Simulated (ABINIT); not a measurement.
Planning a run of ABINIT 10.8.3 on TlBr (Pm-3m). The input:

```
acell 3*1.0 Angstrom
rprim 
  3.980000000000 0.000000000000 0.000000000000
  0.000000000000 3.980000000000 0.000000000000
  0.000000000000 0.000000000000 3.980000000000
ntypat 2
znucl 81 35
natom 2
typat 1 2
xred 
  0.000000000000 0.000000000000 0.000000000000
  0.500000000000 0.500000000000 0.500000000000
pp_dirpath "pseudos"
pseudos "Tl.upf, Br.upf"
ecut 27
ngkpt 4 4 4
nshiftk 1
shiftk 0 0 0
kptopt 1
chksymbreak 0
istwfk *1
occopt 1
irdwfk 1
optdriver 4
nband 153
gwcalctyp 0
ecutsigx 13.5
symsigma 1
nkptgw 2
kptgw 
  0.5000000000 0.0000000000 0.0000000000
  0.0000000000 0.0000000000 0.0000000000
bdgw 
  8 13
  8 12
ecuteps 7.2
irdscr 1
ppmodel 1
ecutwfn 13.5
indata_prefix "in"
outdata_prefix "out"
tmpdata_prefix "tmp"
```

```sh
OMP_NUM_THREADS=1 mpirun -n 4 abinit run.abi > log
```

Question: How long will it take on 4 MPI ranks of AMD EPYC 7R13 (Zen 3), shared host, and how much memory?

It took 39 s; on shared hardware allow 19 s to 78 s. Peak host memory was 1.1 GiB.

[Paths, hosts, dates, memory and timing lines, banners, echoed tables and standing remarks are left out of the program output.]

[Logs are printed without paths, hosts, clocks, repeated set-up lines and the standing remarks that a program may print on its own settings, such as how far it seeks lower states.]

[Runs of the session that timed out or met a known fault of the program may be left out.]

[Hosts, paths, dates, database ids (printed as entryN), source tags and the programs' standing remarks are cut or masked in the printed files.]

[G0W0 gaps are taken among the corrected bands and points alone; a level outside them can change the order at an edge.]

[Where the unnamed code stands beside ABINIT at settings called matched, ABINIT's density can come from a denser mesh and the files from another edition; pairs whose starting gaps differed by over 0.03 eV were left out, so agreement reads better than it is.]
